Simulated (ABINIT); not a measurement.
# TePb (Fm-3m): a self-consistent loop beyond G0W0, cycle by cycle

Aim: iterate the self-energy on TePb (Fm-3m) and follow the gap from cycle to cycle.

Program: ABINIT 10.8.3. Level of theory: PBE and many-body steps on it, plane waves. Results are calculated unless marked as measured.

**What was measured.**

- Gap 0.19 eV: electronic band gap at 4 K; 4 K; bulk crystal (quoted in “Lattice Properties of PbX (X = S, Se, Te): Experimental Studies and ab initio Calculations Including Spin-Orbit Effects”, 2008, arxiv:0808.3152).

- Gap 0.37 eV: thermally activated gap from Seebeck maximum; Seebeck coefficient maximum; bulk crystal (Bridgman-grown p-type crystal, maximum near 450-500 K) (“Site-Specific Contributions to the Band Inversion in a Topological Crystalline Insulator”, 2015, arxiv:1506.06328).

- Gap 0.32 eV: direct gap at L; earlier experiment (Expt. column of Table 1); 300 K; bulk crystal (literature value) (quoted in “Electronic band structure of epitaxial PbTe (111) thin films observed by angle-resolved photoemission spectroscopy”, 2017, arxiv:1704.07516).

Report form: the programs' logs are mostly left out.

## (1) The starting structure

Symmetry: Fm-3m, No. 225, cubic system. The conventional cell has a = 6.462 Å, b = 6.462 Å, c = 6.462 Å, α = 90.00°, β = 90.00°, γ = 90.00°. Te has 6 Pb at 3.23 Å nearest. Pb has 6 Te at 3.23 Å nearest. Farther neighbours and most contacts between anions are not listed.

The cell and positions come from the Crystallography Open Database and are kept as given unless a step says otherwise. Spin-orbit coupling is left out unless a step names it.

## (2) Empty states on the mesh, 4×4×4 mesh, 184 bands

This step: ABINIT 10.8.3; DFT, PBE, plane waves, norm-conserving pseudopotentials.

The sums over transitions need many empty states on a uniform mesh; this step solves for them.

File run.abi:

```
acell 3*1.0 Angstrom
rprim 
  -0.000000000000 3.231000000000 3.231000000000
  3.231000000000 0.000000000000 3.231000000000
  3.231000000000 3.231000000000 0.000000000000
ntypat 2
znucl 52 82
natom 2
typat 1 2
xred 
  0.500000000000 0.500000000000 0.500000000000
  0.000000000000 0.000000000000 0.000000000000
pp_dirpath "pseudos"
pseudos "Te.upf, Pb.upf"
ecut 39
ngkpt 4 4 4
nshiftk 1
shiftk 0 0 0
kptopt 1
chksymbreak 0
irdden 1
istwfk *1
nband 184
prtvol 0
optdriver 6
gwr_task "HDIAGO"
paral_kgb 0
occopt 1
indata_prefix "in"
outdata_prefix "out"
tmpdata_prefix "tmp"
```

The run is started by

```sh
$ OMP_NUM_THREADS=1 mpirun -n 8 abinit run.abi > log
```

The job ended after 40 s (8 MPI ranks of AMD EPYC 9R45, shared host; peak memory 12 GiB; 5.4 min of CPU time).

Numbers from this step:

| Item | Value |
| --- | --- |
| gap | 0.7389 eV |
| k of the valence top | 0.5, 0, 0 |
| k of the conduction bottom | 0.5, 0, 0 |
| least direct gap | 0.7389 eV |
| k points computed | 8 |
| lowest point of the top converged band, above the valence top | 86.9043 eV |

On this mesh the gap is 0.739 eV.

The density comes from a self-consistent run that is not shown.

## (3) Screening, 4×4×4 mesh, 176 bands, screening to 163.3 eV

The RPA dielectric matrix is built and inverted for each q.

This step: RPA screening on PBE, plane waves, norm-conserving pseudopotentials.

run.abi, as its differences from that of step 2:

```diff
@@ -20,10 +20,11 @@
 chksymbreak 0
-irdden 1
 istwfk *1
-nband 184
-prtvol 0
-optdriver 6
-gwr_task "HDIAGO"
-paral_kgb 0
 occopt 1
+irdwfk 1
+optdriver 3
+nband 176
+ecuteps 6
+inclvkb 2
+awtr 1
+symchi 1
 indata_prefix "in"
```

Wall time 32 s (8 MPI ranks); peak memory 3.2 GiB.

This step gave:

* ε∞ with local fields, on this mesh, along the program's q direction: 38.56
* the same without local fields: 41.24
* plasma frequency: 30.66 eV
* plane waves in the screening matrix: 331

Local fields lower ε∞ by 7 %.

## (4) G0W0

The self-energy is evaluated for the states that the input lists, and the levels follow from it, in one-shot runs by the linearised quasiparticle equation.

This step: G0W0 on PBE, plane waves, norm-conserving pseudopotentials.

run.abi, as its differences from that of step 3:

```diff
@@ -23,8 +23,17 @@
 irdwfk 1
-optdriver 3
+optdriver 4
 nband 176
+gwcalctyp 0
+ecutsigx 39
+symsigma 1
+nkptgw 2
+kptgw 
+  0.5000000000 0.0000000000 0.0000000000
+  0.0000000000 0.0000000000 0.0000000000
+bdgw 
+  21 26
+  21 26
 ecuteps 6
-inclvkb 2
-awtr 1
-symchi 1
+irdscr 1
+ppmodel 1
 indata_prefix "in"
```

The job ended after 12 s (8 MPI ranks; peak memory 2.6 GiB; 90 s of CPU time).

Numbers from this step:

```
G0W0 gap on the points computed              : 0.8950 eV
starting gap on the mesh                     : 0.7389 eV
k of the valence top                         : 0.5, 0, 0
k of the conduction bottom                   : 0.5, 0, 0
Z at the valence top                         : 0.799
Z at the conduction bottom                   : 0.809
least direct G0W0 gap on the computed points : 0.8950 eV
```

The gap on the mesh goes from 0.74 eV to 0.89 eV, a correction of +0.16 eV.

## (5) QSGW, cycle 1

This step: QSGW on PBE, plane waves, norm-conserving pseudopotentials.

run.abi, as its differences from that of step 4:

```diff
@@ -25,12 +25,24 @@
 nband 176
-gwcalctyp 0
+gwcalctyp 28
 ecutsigx 39
-symsigma 1
-nkptgw 2
+symsigma 0
+nkptgw 8
 kptgw 
+  0.0000000000 0.0000000000 0.0000000000
+  0.2500000000 0.0000000000 0.0000000000
   0.5000000000 0.0000000000 0.0000000000
-  0.0000000000 0.0000000000 0.0000000000
+  0.2500000000 0.2500000000 0.0000000000
+  0.5000000000 0.2500000000 0.0000000000
+  -0.2500000000 0.2500000000 0.0000000000
+  0.5000000000 0.5000000000 0.0000000000
+  -0.2500000000 0.5000000000 0.2500000000
 bdgw 
-  21 26
-  21 26
+  19 30
+  19 30
+  19 30
+  19 30
+  19 30
+  19 30
+  19 30
+  19 30
 ecuteps 6
@@ -38,2 +50,3 @@
 ppmodel 1
+rhoqpmix 0.3
 indata_prefix "in"
```

It took 2.5 min on 8 MPI ranks; peak memory 3.8 GiB.

This step gave:

```yaml
quasiparticle_gap_on_the_mesh: 0.9330 eV
gap_of_the_density_functional_on_the_mesh: 0.7389 eV
k_of_the_valence_top: 0.5, 0, 0
k_of_the_conduction_bottom: 0.5, 0, 0
z_at_the_valence_top: 1
z_at_the_conduction_bottom: 1
least_direct_quasiparticle_gap_on_the_computed_points: 0.9330 eV
```

Against G0W0 in ABINIT (4×4×4 mesh, 176 bands, screening to 163.3 eV, Godby-Needs plasmon pole), the gap moves by +0.038 eV.

## (6) Screening, 4×4×4 mesh, 176 bands, screening to 163.3 eV

This step: RPA screening on PBE, plane waves, norm-conserving pseudopotentials.

File run.abi:

```
acell 3*1.0 Angstrom
rprim 
  -0.000000000000 3.231000000000 3.231000000000
  3.231000000000 0.000000000000 3.231000000000
  3.231000000000 3.231000000000 0.000000000000
ntypat 2
znucl 52 82
natom 2
typat 1 2
xred 
  0.500000000000 0.500000000000 0.500000000000
  0.000000000000 0.000000000000 0.000000000000
pp_dirpath "pseudos"
pseudos "Te.upf, Pb.upf"
ecut 39
ngkpt 4 4 4
nshiftk 1
shiftk 0 0 0
kptopt 1
chksymbreak 0
istwfk *1
occopt 1
irdwfk 1
optdriver 3
nband 176
ecuteps 6
inclvkb 2
awtr 1
symchi 1
gwcalctyp 28
mbpt_sciss 0.431 eV
nqptdm 1
qptdm 
  0 0 0
indata_prefix "in"
outdata_prefix "out"
tmpdata_prefix "tmp"
```

Wall time 7.8 s (8 MPI ranks); peak memory 2.7 GiB.

Numbers from this step:

* ε∞ with local fields, on this mesh, along the program's q direction: 30.68
* the same without local fields: 32.71
* plasma frequency: 30.66 eV
* plane waves in the screening matrix: 331

This screening uses the functional's bands under a rigid shift, the mean opening of the cycle before.

## (7) Screening, 4×4×4 mesh, 176 bands, screening to 163.3 eV

This step: RPA screening on PBE from quasiparticle energies and orbitals, plane waves, norm-conserving pseudopotentials.

run.abi, as its differences from that of step 6:

```diff
@@ -29,7 +29,13 @@
 symchi 1
+irdqps 1
 gwcalctyp 28
-mbpt_sciss 0.431 eV
-nqptdm 1
+nqptdm 7
 qptdm 
-  0 0 0
+  0.2500000000 0.0000000000 0.0000000000
+  0.5000000000 0.0000000000 0.0000000000
+  0.2500000000 0.2500000000 0.0000000000
+  0.5000000000 0.2500000000 0.0000000000
+  -0.2500000000 0.2500000000 0.0000000000
+  0.5000000000 0.5000000000 0.0000000000
+  -0.2500000000 0.5000000000 0.2500000000
 indata_prefix "in"
```

File mrgscr.stdin:

```
2
merged
q0_SCR
out_SCR
1
```

The run is started by

```sh
$ OMP_NUM_THREADS=1 mpirun -n 8 abinit run.abi > log; mrgscr < mrgscr.stdin
```

Run time: 27 s. Hardware: 8 MPI ranks; peak memory 3 GiB; 3.5 min of CPU time.

Numbers from this step:

```
plasma frequency                    : 30.66 eV
plane waves in the screening matrix : 331
```

This screening reads the quasiparticle levels of the cycle before.

## (8) QSGW, cycle 2

The corrected levels of the last cycle go back in.

This step: QSGW on PBE, plane waves, norm-conserving pseudopotentials.

run.abi, as its differences from that of step 7:

```diff
@@ -23,12 +23,10 @@
 irdwfk 1
-optdriver 3
+optdriver 4
 nband 176
-ecuteps 6
-inclvkb 2
-awtr 1
-symchi 1
-irdqps 1
 gwcalctyp 28
-nqptdm 7
-qptdm 
+ecutsigx 39
+symsigma 0
+nkptgw 8
+kptgw 
+  0.0000000000 0.0000000000 0.0000000000
   0.2500000000 0.0000000000 0.0000000000
@@ -40,2 +38,16 @@
   -0.2500000000 0.5000000000 0.2500000000
+bdgw 
+  19 30
+  19 30
+  19 30
+  19 30
+  19 30
+  19 30
+  19 30
+  19 30
+ecuteps 6
+irdscr 1
+ppmodel 1
+irdqps 1
+rhoqpmix 0.3
 indata_prefix "in"
```

The run is started by

```sh
$ OMP_NUM_THREADS=1 mpirun -n 8 abinit run.abi > log
```

Elapsed: 2.6 min, on 8 MPI ranks; peak memory 3.8 GiB.

Numbers from this step:

```yaml
quasiparticle_gap_on_the_mesh: 0.9710 eV
gap_of_the_density_functional_on_the_mesh: 0.7389 eV
k_of_the_valence_top: 0.5, 0, 0
k_of_the_conduction_bottom: 0.5, 0, 0
least_direct_quasiparticle_gap_on_the_computed_points: 0.9710 eV
```

Against the cycle before, the gap moves by +0.038 eV.

## (9) Screening, 4×4×4 mesh, 176 bands, screening to 163.3 eV

This step: RPA screening on PBE, plane waves, norm-conserving pseudopotentials.

File run.abi:

```
acell 3*1.0 Angstrom
rprim 
  -0.000000000000 3.231000000000 3.231000000000
  3.231000000000 0.000000000000 3.231000000000
  3.231000000000 3.231000000000 0.000000000000
ntypat 2
znucl 52 82
natom 2
typat 1 2
xred 
  0.500000000000 0.500000000000 0.500000000000
  0.000000000000 0.000000000000 0.000000000000
pp_dirpath "pseudos"
pseudos "Te.upf, Pb.upf"
ecut 39
ngkpt 4 4 4
nshiftk 1
shiftk 0 0 0
kptopt 1
chksymbreak 0
istwfk *1
occopt 1
irdwfk 1
optdriver 3
nband 176
ecuteps 6
inclvkb 2
awtr 1
symchi 1
gwcalctyp 28
mbpt_sciss 0.459 eV
nqptdm 1
qptdm 
  0 0 0
indata_prefix "in"
outdata_prefix "out"
tmpdata_prefix "tmp"
```

It took 7.9 s on 8 MPI ranks; peak memory 2.7 GiB.

Numbers from this step:

| Quantity | Value |
| --- | --- |
| ε∞ with local fields, on this mesh, along the program's q direction | 30.30 |
| the same without local fields | 32.29 |
| plasma frequency | 30.66 eV |
| plane waves in the screening matrix | 331 |

This screening uses the functional's bands under a rigid shift, the mean opening of the cycle before.

## (10) Screening, 4×4×4 mesh, 176 bands, screening to 163.3 eV

This step: RPA screening on PBE from quasiparticle energies and orbitals, plane waves, norm-conserving pseudopotentials.

run.abi, as its differences from that of step 9:

```diff
@@ -29,7 +29,13 @@
 symchi 1
+irdqps 1
 gwcalctyp 28
-mbpt_sciss 0.459 eV
-nqptdm 1
+nqptdm 7
 qptdm 
-  0 0 0
+  0.2500000000 0.0000000000 0.0000000000
+  0.5000000000 0.0000000000 0.0000000000
+  0.2500000000 0.2500000000 0.0000000000
+  0.5000000000 0.2500000000 0.0000000000
+  -0.2500000000 0.2500000000 0.0000000000
+  0.5000000000 0.5000000000 0.0000000000
+  -0.2500000000 0.5000000000 0.2500000000
 indata_prefix "in"
```

mrgscr.stdin is that of step 7.

The run is started by

```sh
$ OMP_NUM_THREADS=1 mpirun -n 8 abinit run.abi > log; mrgscr < mrgscr.stdin
```

It took 26 s on 8 MPI ranks; peak memory 3 GiB; 3.4 min of CPU time.

Numbers from this step:

* plasma frequency: 30.66 eV
* plane waves in the screening matrix: 331

This screening reads the quasiparticle levels of the cycle before.

## (11) QSGW, cycle 3

This step: QSGW on PBE, plane waves, norm-conserving pseudopotentials.

run.abi, as its differences from that of step 10:

```diff
@@ -23,12 +23,10 @@
 irdwfk 1
-optdriver 3
+optdriver 4
 nband 176
-ecuteps 6
-inclvkb 2
-awtr 1
-symchi 1
-irdqps 1
 gwcalctyp 28
-nqptdm 7
-qptdm 
+ecutsigx 39
+symsigma 0
+nkptgw 8
+kptgw 
+  0.0000000000 0.0000000000 0.0000000000
   0.2500000000 0.0000000000 0.0000000000
@@ -40,2 +38,16 @@
   -0.2500000000 0.5000000000 0.2500000000
+bdgw 
+  19 30
+  19 30
+  19 30
+  19 30
+  19 30
+  19 30
+  19 30
+  19 30
+ecuteps 6
+irdscr 1
+ppmodel 1
+irdqps 1
+rhoqpmix 0.3
 indata_prefix "in"
```

The run is started by

```sh
$ OMP_NUM_THREADS=1 mpirun -n 8 abinit run.abi > log
```

Wall time 2.5 min (8 MPI ranks); peak memory 3.8 GiB.

Numbers from this step:

```
quasiparticle gap on the mesh                         : 0.9870 eV
gap of the density functional on the mesh             : 0.7389 eV
k of the valence top                                  : 0.5, 0, 0
k of the conduction bottom                            : 0.5, 0, 0
least direct quasiparticle gap on the computed points : 0.9870 eV
```

Against the cycle before, the gap moves by +0.016 eV.

## (12) Screening, 4×4×4 mesh, 176 bands, screening to 163.3 eV

This step: RPA screening on PBE, plane waves, norm-conserving pseudopotentials.

File run.abi:

```
acell 3*1.0 Angstrom
rprim 
  -0.000000000000 3.231000000000 3.231000000000
  3.231000000000 0.000000000000 3.231000000000
  3.231000000000 3.231000000000 0.000000000000
ntypat 2
znucl 52 82
natom 2
typat 1 2
xred 
  0.500000000000 0.500000000000 0.500000000000
  0.000000000000 0.000000000000 0.000000000000
pp_dirpath "pseudos"
pseudos "Te.upf, Pb.upf"
ecut 39
ngkpt 4 4 4
nshiftk 1
shiftk 0 0 0
kptopt 1
chksymbreak 0
istwfk *1
occopt 1
irdwfk 1
optdriver 3
nband 176
ecuteps 6
inclvkb 2
awtr 1
symchi 1
gwcalctyp 28
mbpt_sciss 0.471 eV
nqptdm 1
qptdm 
  0 0 0
indata_prefix "in"
outdata_prefix "out"
tmpdata_prefix "tmp"
```

Wall time 7.7 s (8 MPI ranks); peak memory 2.7 GiB; 60 s of CPU time.

Numbers from this step:

- ε∞ with local fields, on this mesh, along the program's q direction: 30.13
- the same without local fields: 32.11
- plasma frequency: 30.66 eV
- plane waves in the screening matrix: 331

This screening uses the functional's bands under a rigid shift, the mean opening of the cycle before.

## (13) Screening, 4×4×4 mesh, 176 bands, screening to 163.3 eV

This step: RPA screening on PBE from quasiparticle energies and orbitals, plane waves, norm-conserving pseudopotentials.

run.abi, as its differences from that of step 12:

```diff
@@ -29,7 +29,13 @@
 symchi 1
+irdqps 1
 gwcalctyp 28
-mbpt_sciss 0.471 eV
-nqptdm 1
+nqptdm 7
 qptdm 
-  0 0 0
+  0.2500000000 0.0000000000 0.0000000000
+  0.5000000000 0.0000000000 0.0000000000
+  0.2500000000 0.2500000000 0.0000000000
+  0.5000000000 0.2500000000 0.0000000000
+  -0.2500000000 0.2500000000 0.0000000000
+  0.5000000000 0.5000000000 0.0000000000
+  -0.2500000000 0.5000000000 0.2500000000
 indata_prefix "in"
```

mrgscr.stdin is that of step 10.

The run is started by

```sh
$ OMP_NUM_THREADS=1 mpirun -n 8 abinit run.abi > log; mrgscr < mrgscr.stdin
```

Elapsed: 26 s, on 8 MPI ranks; peak memory 3 GiB; 3.4 min of CPU time.

Numbers from this step:

```yaml
plasma_frequency: 30.66 eV
plane_waves_in_the_screening_matrix: 331
```

This screening reads the quasiparticle levels of the cycle before.

## (14) QSGW, cycle 4

This step: QSGW on PBE, plane waves, norm-conserving pseudopotentials.

run.abi, as its differences from that of step 13:

```diff
@@ -23,12 +23,10 @@
 irdwfk 1
-optdriver 3
+optdriver 4
 nband 176
-ecuteps 6
-inclvkb 2
-awtr 1
-symchi 1
-irdqps 1
 gwcalctyp 28
-nqptdm 7
-qptdm 
+ecutsigx 39
+symsigma 0
+nkptgw 8
+kptgw 
+  0.0000000000 0.0000000000 0.0000000000
   0.2500000000 0.0000000000 0.0000000000
@@ -40,2 +38,16 @@
   -0.2500000000 0.5000000000 0.2500000000
+bdgw 
+  19 30
+  19 30
+  19 30
+  19 30
+  19 30
+  19 30
+  19 30
+  19 30
+ecuteps 6
+irdscr 1
+ppmodel 1
+irdqps 1
+rhoqpmix 0.3
 indata_prefix "in"
```

The run is started by

```sh
$ OMP_NUM_THREADS=1 mpirun -n 8 abinit run.abi > log
```

The job ended after 2.5 min (8 MPI ranks; peak memory 3.8 GiB; 20 min of CPU time).

Numbers from this step:

```
quasiparticle gap on the mesh                         : 0.9890 eV
gap of the density functional on the mesh             : 0.7389 eV
k of the valence top                                  : 0.5, 0, 0
k of the conduction bottom                            : 0.5, 0, 0
least direct quasiparticle gap on the computed points : 0.9890 eV
```

Against the cycle before, the gap moves by +0.002 eV.

[end of part 1 of 2]

[Paths, hosts, dates, memory and timing lines, banners, echoed tables and standing remarks are left out of the program output.]

[Logs are printed without paths, hosts, clocks, repeated set-up lines and the standing remarks that a program may print on its own settings, such as how far it seeks lower states.]

[Runs of the session that timed out or met a known fault of the program may be left out.]

[Hosts, paths, dates, database ids (printed as entryN), source tags and the programs' standing remarks are cut or masked in the printed files.]

[G0W0 gaps are taken among the corrected bands and points alone; a level outside them can change the order at an edge.]

[Where the unnamed code stands beside ABINIT at settings called matched, ABINIT's density can come from a denser mesh and the files from another edition; pairs whose starting gaps differed by over 0.03 eV were left out, so agreement reads better than it is.]
